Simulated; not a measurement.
# N_C in C (Fd-3m), charge 0, part 2 of 2

One charge state (0) of a substitutional impurity in C (Fd-3m), run in a cell of 216 host atoms with 1 C taken out and 1 N put in.

Plane-wave PAW DFT, PBEsol and HSE06; relaxation and single points of a defect supercell.

So far. Step 3 (Single point): Under PBEsol at the first k-point of a 2×2×2 shifted mesh, the highest filled state is spin up, spread over 5 of 216 atoms, and the lowest empty one, 0.93 eV above it, is spin down, spread over 7 of 216 atoms.

**5. Single point**

This run also reports how far each state near the gap is spread, and the spin density at the nuclei.

The input, q0_M1.hyb/input.yaml:

```yaml
crystal:
  checkpoint: "../q0_M1.hrelax.run"
  host: checkpoint
basis:
  ecutwfc: 420
  xc_grid: 2
hamiltonian:
  xc: hse06
kpoints:
  mp_grid: { grid: [1, 1, 1] }
magnetization:
  spin_polarized: true
  initial_magnetization: 1
  spin_locking: { lock_magnetization: hard }
scf:
  occupations: { method: fixed }
  max_iter: 100
output:
  forces: true
  charged_corrections:
    epsilon: 5.87
    static_epsilon: 5.87
    defect_position: [0.416667, 0.416667, 0.416667]
  eigenvalues: true
  eigenstates: { localisation: true }
  populations: true
  efg: {}
  write_density: true
  write_potential: true
  volumetric_format: npy
checkpoint:
  read: "../q0_M1.hrelax.run"
  write: "../q0_M1.hyb.run"
  compress: false
  write_wavefunctions: false
  write_every: 100000
```

Launch:

```
> dft run input.yaml --threads 10 --pin off --max-ram 65945MiB --backend cuda --events-out ev --progress --plain --runs-dir out
```

The job ended after 32 s (1 × NVIDIA H100 80GB HBM3 with 10 threads of AMD EPYC 7R13 (Zen 3), shared host; peak memory 3.1 GiB; 2.5 min of CPU time).

Under HSE06 at the zone centre alone, the highest filled state is spin up, spread over 5 of 216 atoms, and the lowest empty one, 2.40 eV above it, is spin down, spread over 11 of 216 atoms.

The largest moments in the atoms' spheres: C107 0.31, N109 0.14, C92 0.02, C154 0.02, C185 0.02, C88 -0.01 μB.

Contact couplings A = (2/3) μ0 ge μB gN μN ρs / (2S h), for each element's most abundant magnetic isotope:

```csv
atom,isotope,distance from the centre (Å),contact spin density (e/Å³),A (MHz)
C107,13C,1.79,1.20,199.9
N109,14N,0.23,1.77,84.7
C92,13C,3.90,0.218,36.3
C154,13C,3.90,0.218,36.3
C185,13C,3.90,0.218,36.3
```

Spin density in the ac plane at fractional y = 0.417, through the centre, with atoms of C and N within 0.45 Å of it.

Values in e/Å³, 13 rows by 16 columns, each cell a mean:
```
 0.00  0.00  0.00  0.00  0.00  0.00  0.00  0.00  0.00  0.00  0.00  0.00  0.00  0.00  0.00  0.00
 0.00  0.00  0.00  0.00  0.00  0.00  0.00  0.00  0.00  0.00  0.00  0.00  0.00  0.00  0.00  0.00
 0.00  0.00  0.00  0.00  0.00  0.00  0.00  0.00  0.00  0.00  0.00  0.00  0.00  0.00  0.00  0.00
 0.00  0.00  0.00  0.00  0.00  0.00  0.00  0.00  0.00  0.00  0.00  0.00  0.00  0.00  0.00  0.00
 0.00  0.00  0.00  0.00  0.00  0.00  0.00  0.00  0.00  0.00  0.01  0.00  0.00  0.00  0.00  0.00
 0.00  0.00  0.00  0.00  0.00  0.00  0.00  0.01  0.00 -0.02  0.00  0.00  0.00  0.00  0.00  0.00
 0.00  0.00  0.00  0.00  0.00  0.00  0.02  0.01  0.03  0.00  0.00  0.00  0.00  0.00  0.00  0.00
 0.00  0.00  0.00  0.00  0.00  0.01  0.20  0.12  0.00  0.00  0.00  0.00  0.00  0.00  0.00  0.00
 0.00  0.00  0.00  0.00  0.00  0.01  0.02  0.01  0.00  0.00  0.00  0.00  0.00  0.00  0.00  0.00
 0.00  0.00  0.00  0.00  0.00  0.00  0.00  0.00  0.00  0.00  0.00  0.00  0.00  0.00  0.00  0.00
 0.00  0.00  0.00  0.00  0.00  0.00  0.00  0.00  0.00  0.00  0.00  0.00  0.00  0.00  0.00  0.00
 0.00  0.00  0.00  0.00  0.00  0.00  0.00  0.00  0.00  0.00  0.00  0.00  0.00  0.00  0.00  0.00
 0.00  0.00  0.00  0.00  0.00  0.00  0.00  0.00  0.00  0.00  0.00  0.00  0.00  0.00  0.00  0.00
```
Columns run along a (10.6 Å), rows up along c (10.6 Å). Atoms in or near the plane, at fractional coordinates: C at (0.08, 0.08), C at (0.25, 0.25), C at (0.08, 0.42), C at (0.25, 0.58), C at (0.08, 0.75), C at (0.25, 0.92), C at (0.42, 0.08), C at (0.58, 0.25), N at (0.40, 0.40), C at (0.59, 0.59), C at (0.42, 0.75), C at (0.58, 0.92), C at (0.75, 0.08), C at (0.92, 0.25) and more.

**6. Single point**

The energy is taken again at one point at (¼, ¼, ¼), on the same structure.

The sampling is now one point at (¼, ¼, ¼).

The input, q0_M1.hybq/input.yaml:

```yaml
crystal:
  checkpoint: "../q0_M1.hrelax.run"
  host: checkpoint
basis:
  ecutwfc: 420
  xc_grid: 2
hamiltonian:
  xc: hse06
kpoints:
  mp_grid: { grid: [1, 1, 1], shift: [0.25, 0.25, 0.25] }
magnetization:
  spin_polarized: true
  initial_magnetization: 1
  spin_locking: { lock_magnetization: hard }
scf:
  occupations: { method: fixed }
  max_iter: 100
output:
  forces: true
  charged_corrections:
    epsilon: 5.87
    static_epsilon: 5.87
    defect_position: [0.416667, 0.416667, 0.416667]
  eigenvalues: true
checkpoint:
  read: "../q0_M1.hrelax.run"
  write: "../q0_M1.hybq.run"
  compress: false
  write_wavefunctions: false
  write_every: 100000
```

It took 45 s on 1 × NVIDIA H100 80GB HBM3 with 10 threads; peak memory 5.6 GiB.

Under HSE06 at one point at (¼, ¼, ¼) the largest force component on this structure is 0.07 eV/Å. Filled and empty levels lie 2.57 eV apart.

The largest moments in the atoms' spheres: C107 0.31, N109 0.14, C154 0.02, C92 0.02, C185 0.01, C88 -0.01 μB.

From the caveats of place-levels on the HSE06 run of this state at one point at (¼, ¼, ¼), each cut to its opening words:

- charge 0 (1 μB): flagged: stability check not made

**7. What came out**

| Item | Value |
| --- | --- |
| charge | 0 |
| total moment | 1.00 μB, locked in the input |
| energy gained in the first finished relaxation of this state as set up | 12.45 eV, from the randomly displaced start |
| largest displacement from the ideal sites (HSE06) | 0.26 Å, counted against the far atoms |
| neighbours of N109 (HSE06) | C 1.46, C 1.46, C 1.46, C 2.02, C 2.36, C 2.36, C 2.36 Å |
| move of N109 off its site | 0.23 Å |
| highest filled state at the first k-point (PBEsol, 2×2×2 shifted mesh) | spin up, spread over 5 of 216 atoms |
| lowest empty state at the first k-point (PBEsol, 2×2×2 shifted mesh) | 0.93 eV above it, spin down, spread over 7 of 216 atoms |
| largest moment in an atom's sphere (PBEsol, 2×2×2 shifted mesh) | 0.27 μB on C107, 1.8 Å from the centre |
| largest contact hyperfine coupling (PBEsol, 2×2×2 shifted mesh) | 155 MHz (13C, C107) |
| highest filled state at the first k-point (HSE06, zone centre alone) | spin up, spread over 5 of 216 atoms |
| lowest empty state at the first k-point (HSE06, zone centre alone) | 2.40 eV above it, spin down, spread over 11 of 216 atoms |
| largest moment in an atom's sphere (HSE06, zone centre alone) | 0.31 μB on C107, 1.8 Å from the centre |
| largest contact hyperfine coupling (HSE06, zone centre alone) | 200 MHz (13C, C107) |
| largest moment in an atom's sphere (HSE06, one point at (¼, ¼, ¼)) | 0.31 μB on C107, 1.8 Å from the centre |

At charge 0 the cell relaxes by 12.45 eV from its start (a figure that depends in part on that start) in its first finished relaxation; after the last one (HSE06) atoms stand up to 0.26 Å from the ideal sites; at the first k-point (PBEsol, 2×2×2 shifted mesh) the highest filled state is spread over 5 of 216 atoms and the lowest empty one lies 0.93 eV above it. place-levels (HSE06) holds charge 0 at 1 μB, and puts (+1/0) at 3.50 eV and (0/−1) at 4.61 eV above the valence top, with a gap of 5.32 eV. The energy fell by 12.452 eV from the randomly displaced start; against the sites as typed, C107 ends farthest off, by 0.24 Å, once the mean shift is taken out. Under HSE06, from the first step to the last the energy fell by 0.004 eV, and the largest move was 0.013 Å (C107). Keep in mind (HSE06 results): no wide search over starts, one cell size, no temperature.

[Logs are printed without paths, hosts, clocks, repeated set-up lines and the standing remarks that a program may print on its own settings, such as how far it seeks lower states.]

[Hosts, paths, dates, database ids (printed as entryN), source tags and the programs' standing remarks are cut or masked in the printed files.]

[A defect's name tells the site on which it was built; relaxed atoms can leave that site.]

[For some hosts the program warned that the k-mesh of the response run may be too coarse for force constants and the static dielectric constant; such warnings are not shown here.]
